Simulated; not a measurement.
# H_i (bond centre, by O) in MgO (Fm-3m), charge +1, part 2 of 2

Aim: the structure, spin and electronic states of H_i (bond centre, by O) in MgO (Fm-3m) with charge +1. The model is a cell of 54 host atoms with 1 H put in.

Plane-wave PAW DFT, r2SCAN; relaxation and single points of a defect supercell at fixed charge in a uniform background.

So far: The starting structure; Relaxation, r2SCAN.

## 3. Single point on the relaxed structure

Level of this step: plane-wave PAW DFT, r2SCAN; single point of a charged defect supercell on the structure relaxed with r2SCAN; PAW set soft_1.

Defect states can disperse in a cell of this size, so the energy is taken again at a 2×2×2 shifted mesh, on the relaxed structure. This run also reports how far each state near the gap is spread.

The sampling is now a 2×2×2 shifted mesh.

qp1.point/input.yaml

```yaml
crystal:
  checkpoint: "../qp1.relax.run"
  host: checkpoint
total_charge: 1
basis:
  ecutwfc: 500
  xc_grid: 2
hamiltonian:
  xc: r2scan
  pseudopotentials: { kind: paw, paw: { folder: soft_1 } }
kpoints:
  mp_grid: { grid: [2, 2, 2], shift: [0.5, 0.5, 0.5] }
scf:
  occupations: { method: fermi_dirac, width: 0.01 }
  max_iter: 80
output:
  forces: true
  eigenvalues: true
  charged_corrections:
    epsilon: 3.24
    static_epsilon: 10.37
    defect_position: [0.416667, 0.583333, 0.583333]
  eigenstates: { localisation: true }
  populations: true
  band_densities: [{ bands: [v1, v1] }, { bands: [c1, c1] }]
  write_density: true
  write_potential: true
  volumetric_format: npy
  elf: true
checkpoint:
  read: "../qp1.relax.run"
  write: "../qp1.point.run"
  compress: false
  write_wavefunctions: false
  write_every: 100000
```

Launch:

```
dft run input.yaml --threads 4 --pin off --max-ram 7536MiB --backend cpu --events-out ev --progress --plain --runs-dir out
```

Numbers of over 12 decimals in the logs are rounded to 6 here.

What it wrote:

```text
[...]
crystal.checkpoint: the structure is that of <dir>, a `relax` run, at its step 9: its result, under r2scan at a charge of 1 e; 55 atoms read, 0 with a starting moment; crystal.structure_sha256 for this input is
[...]
Crystal: 55 atoms, lattice volume = 502.776 Å³
Basis set: ecut = 500 eV, 12675 PW (Γ), exchange–correlation on 144×144×144 points (8 copies of the dense FFT grid, shifted against one another)
Bands: 271, of which v1, the nominal top of the filled ones, is band 216 counted from 1 (215 counted from 0)
Symmetry: 1 space group operations
[...]
k-points: 4 of 8 (time reversal used)
[...]
SCF iter   6: F=-67479.140965 eV  HF=-67479.140965 eV  |F-HF|=2.25e-8  |Δ(HF+E_count)|=   1.31e-7  Δρ=4.35e-6  dr2=4.90e-8  dr2_τ=8.12e-9  ethr=2.31e-11  ⟨swp⟩=8.5  Hψ=7095  notcnv=0
SCF 1 converged in 6 iterations: F = -67479.140965 eV  dr2 = 4.90e-8
[...]
SCF converged after 6 iterations
Free energy (F): -67479.140965 eV
[...]
Internal energy: -67479.140965 eV  (E = F + TS)
E sigma→0 (E₀):  -67479.140965 eV
Fermi energy:    10.682286 eV
[...]
--- Forces (eV/Å), atoms counted from 1 ---
  atom   1  Mg     0.00278660     0.00051766     0.00102046
  atom   2  O      0.00028684     0.00051772     0.00134406
  [... 9 atoms left out ...]
  atom  12  O      0.00368210     0.00251775    -0.00477353
  [... 3 atoms left out ...]
  atom  16  O      0.00363375    -0.00281951     0.00224918
  [... 11 atoms left out ...]
  atom  28  O     -0.03959796    -0.03813587    -0.04003966
  atom  29  Mg     0.00306657     0.00144986     0.01364956
  atom  30  O      0.01726541     0.01485433    -0.00395005
  [... 2 atoms left out ...]
  atom  33  Mg     0.00462459     0.01346397     0.00079612
  atom  34  O      0.01286610    -0.00367349     0.01261556
  atom  35  Mg    -0.01216838    -0.00587014    -0.00630722
  [... 15 atoms left out ...]
  atom  51  Mg    -0.00712006    -0.00864172    -0.00560104
  [... 3 atoms left out ...]
  atom  55  H      0.02514357     0.02788976     0.03426264
  max |Σ_I F_I| component: 2.81e-2 eV/Å
--- Charged-cell corrections in eV (Makov–Payne, q = +1.000 e, ε = 3.240 of the electrons, 10.370 with the ions) ---
[...]
E_corr1          = +0.807157  (monopole, q²α_M/2εL)
  F Makov-Payne    = n/a  (the rows are of the electrons' constant alone; dft place-levels tells what screens the charge)
[...]
--- Band table (eV) ---
[...]
[... further k-points left out ...]
--- Löwdin populations: 55 sites ---
  site symbol       q [e]
     0     Mg      8.4264
     1      O      7.4203
  [... 9 atoms left out ...]
    11      O      7.4201
  [... 3 atoms left out ...]
    15      O      7.4201
  [... 11 atoms left out ...]
    27      O      7.0610
    28     Mg      8.4274
    29      O      7.4008
  [... 2 atoms left out ...]
    32     Mg      8.4274
    33      O      7.4014
    34     Mg      8.4212
  [... 15 atoms left out ...]
    50     Mg      8.4213
  [... 3 atoms left out ...]
    54      H      0.7267
  spilling = 0.008496 (of n_electrons = 432.000000)
--- Band densities, each state counted as filled ---
  window                                       electrons  max residual (eV)  cut levels
  bands: [v1, v1]                               2.000000             2.8e-9           1
  bands: [c1, c1]                               2.000000             2.3e-4           0
```

It took 63 s on 4 threads of Arm Neoverse V1, shared host; peak memory 3.4 GiB.

Under r2SCAN at a 2×2×2 shifted mesh the largest force component on this structure is 0.04 eV/Å.

From eigenstates.tsv, first k-point; energies on the run's zero. The participation number counts the atoms that a state is spread over, of 55; bands count from 0.

```
spin  band  energy (eV)  occupation  participation  largest share on  share
both   210        7.222        2.00           22.2                O2   0.08
both   211        7.268        2.00           26.0                O2   0.09
both   212        7.384        2.00           28.1               O54   0.06
both   213        7.384        2.00           28.0               O54   0.06
both   214        7.673        2.00           28.3               O52   0.05
both   215        7.673        2.00           28.3               O36   0.05
both   216       13.685        0.00           48.1               H55   0.05
both   217       15.399        0.00           13.9               H55   0.21
both   218       15.833        0.00           50.1               O28   0.04
both   219       16.497        0.00           50.8               O30   0.04
both   220       16.498        0.00           50.8               O46   0.03
```

Under r2SCAN at the first k-point of a 2×2×2 shifted mesh, the highest filled state is spread over 28 of 55 atoms, and the lowest empty one, 6.01 eV above it, is spread over 48 of 55 atoms.

Löwdin populations of the atoms near the centre, and their excess over far atoms of the same element, which can also hold differences between inequivalent host sites (the log counts sites from 0):

```
atom  distance from the centre (Å)  electrons  excess
 H55                          0.91      0.727       -
 O28                          1.05      7.061  -0.360
Mg35                          1.24      8.421  -0.012
 O34                          2.29      7.401  -0.020
 O30                          2.29      7.401  -0.021
 O16                          2.36      7.420  -0.001
 O12                          2.36      7.420  -0.001
Mg33                          2.41      8.427  -0.006
```

Smooth density of the highest filled band in the ac plane at fractional y = 0.583, through the centre, with atoms of H within 0.45 Å of it.

Ten steps, logarithmic in the rise over the least value, from '0' (0.00 × 1e-2 Å⁻³) to '9' (3.80 × 1e-2 Å⁻³), each cell a mean:
```
1110011001100000012100000
2331000013320000134310000
3564100024542000256641000
3688510025775200257985100
2589841014687520147998420
1468863102467642025798631
0245654200245542103566642
0012332100012221000234321
1110010000000000011001100
2332000000000000123210000
2455200000110000135531000
2577520000231000136763100
1478852000133100025786310
0257874200022210013677520
0135664200001100001355431
0012343210000000000123321
1210011012100000111000000
3442000024431000133200001
4665200035663000245530001
3688620025786310147873101
2589852014788631146897310
1468874202467642125787521
0145664200234542102466531
0012343200011221000123320
```
Columns run along a (8.9 Å), rows up along c (8.9 Å). Atoms in or near the plane, at fractional coordinates: H at (0.54, 0.55).

Smooth density of the lowest empty band in the ac plane at fractional y = 0.583, through the centre, with atoms of H within 0.45 Å of it.

Ten steps, logarithmic in the rise over the least value, from '_' (0.00 Å⁻³) to '@' (0.12 Å⁻³), each cell a mean:
```
::....::::::--------========----::......::::::::::
::......::::----------========--::........::::::::
..______..::----::....::--------::..______..::::::
..__..::..__::::::__..::....----::..__::..__..::::
..__..----__..::::..::++++::..::::..__::--..__..::
....__..::____::::::..--==--__..::..____....__....
......______..::--====--::..............______....
......::..::::--==++******++==----::..::::....::::
::....::------======**##%%%%##**==::..::--------::
::..__..::--====----==##@@@@@@##++--__..::--------
::..____..--====--..::==##@@@@%%**--......::--==--
--....::....--====::--****##@@@@##==::==--..--====
--::..----..::==++==::**##++##%%##++::++==..::====
--::....::....--++++==::====--****++--::--..::--==
--::::..____..::==++++==::__..==++++--..____::----
--::::::......::--==++++==------====--::::..::----
::::::::::::::::::::--==++======----::::::::------
::......::::::::::....::--======--::......::------
..________..::::..____....::----::..______..::--::
..__..::..__..::..__..--::..::--::..__::::__..::::
..__..::::__..::::..__----..__::::..__::--..__..::
....__..::____..::::....::..__..::..____....__....
......______..::::::::::................______....
......::....::::------------::::::............::::
```
Columns run along a (8.9 Å), rows up along c (8.9 Å). Atoms in or near the plane, at fractional coordinates: H at (0.54, 0.55).

Valence density in the ac plane at fractional y = 0.583, through the centre, with atoms of H within 0.45 Å of it. It is the smooth field of the valence electrons, not physical close to the nuclei.

Ten even steps from '0' (0.1 e/Å³) to '9' (1.9 e/Å³), each cell a mean:
```
1110000001100000011000000
0110000000100000001100000
0233100001221000012320000
0257410001464200013663100
0159831001488410002695200
1125631110246420111365211
5211221121012211451122112
6510000011000000274000001
1100000000000000011000000
0110000000111000001100000
0233100001233310012320000
0257410001476520013762000
0149831000388520003795100
1124631000146420001365200
5211221122012210011122102
5510000024100000022000000
0110000001100000001000000
0110000000110000001100000
0233100001332000012321000
0257410001476200013773100
0159831001389410002696200
1125631011146420111365211
5211221144112211351122112
6510000037200000274000001
```
Columns run along a (8.9 Å), rows up along c (8.9 Å). Atoms in or near the plane, at fractional coordinates: H at (0.54, 0.55).

From the caveats of place-levels on the r2SCAN run of this state at a 2×2×2 shifted mesh, each cut to its opening words:

- charge +1: it parts from the run at its places by a charge that spreads by about 1.8 Å along one vector (1.3 Å or more is wide), by its potential at epsilon 3.24, taken [...]
- charge +1: its alignment with the host at atomic sites is doubtful: the cell is too small to show whether the defect's potential has decayed: take a larger one
- charge +1: the far atoms show a dipole or second moment of the defect's charge, for which the correction takes or leaves out 0.232 eV: further moments aren't read, and [...]

## 4. What came out

```
charge                                                                 : +1
total moment                                                           : none, the run has no spin polarisation
energy gained in the first finished relaxation of this state as set up : 5.86 eV, from the start as set up
largest displacement from the places given at the start                : 0.91 Å
neighbours of H55                                                      : O 0.97, Mg 1.92, Mg 1.92, Mg 1.93, O 2.20, O 2.20, O 2.21 Å
highest filled state at the first k-point                              : spread over 28 of 55 atoms
lowest empty state at the first k-point                                : 6.01 eV above it, spread over 48 of 55 atoms
```

What this shows: At charge +1 the cell relaxes by 5.86 eV from its start (a figure that depends in part on that start) in its first finished relaxation; after the last one (r2SCAN) atoms stand up to 0.91 Å from the places given at the start; at the first k-point the highest filled state is spread over 28 of 55 atoms and the lowest empty one lies 6.01 eV above it. place-levels (r2SCAN) holds charge +1 at 0 μB, and puts (+1/0) at 4.52 eV (no change of the lowest state) above the valence top, with a gap of 5.68 eV. The energy fell by 5.861 eV from the randomly displaced start; against the sites as typed, H55 ends farthest off, by 0.91 Å, once the mean shift is taken out. H55 ends 0.91 Å from where it was put, so the defect's name tells the start alone. Against a neutral run at the same places, place-levels reads the difference in charge as wide (1.77 Å where it is widest against the cell, wide from 1.26 Å); the carrier so read can be that of either run. What this leaves open: the images are only 8.9 Å apart; r2SCAN makes the gap too small and tends to spread out bound carriers.

[Logs are printed without paths, hosts, clocks, repeated set-up lines and the standing remarks that a program may print on its own settings, such as how far it seeks lower states.]

[Hosts, paths, dates, database ids (printed as entryN), source tags and the programs' standing remarks are cut or masked in the printed files.]

[A defect's name tells the site on which it was built; relaxed atoms can leave that site.]

[For some hosts the program warned that the k-mesh of the response run may be too coarse for force constants and the static dielectric constant; such warnings are not shown here.]
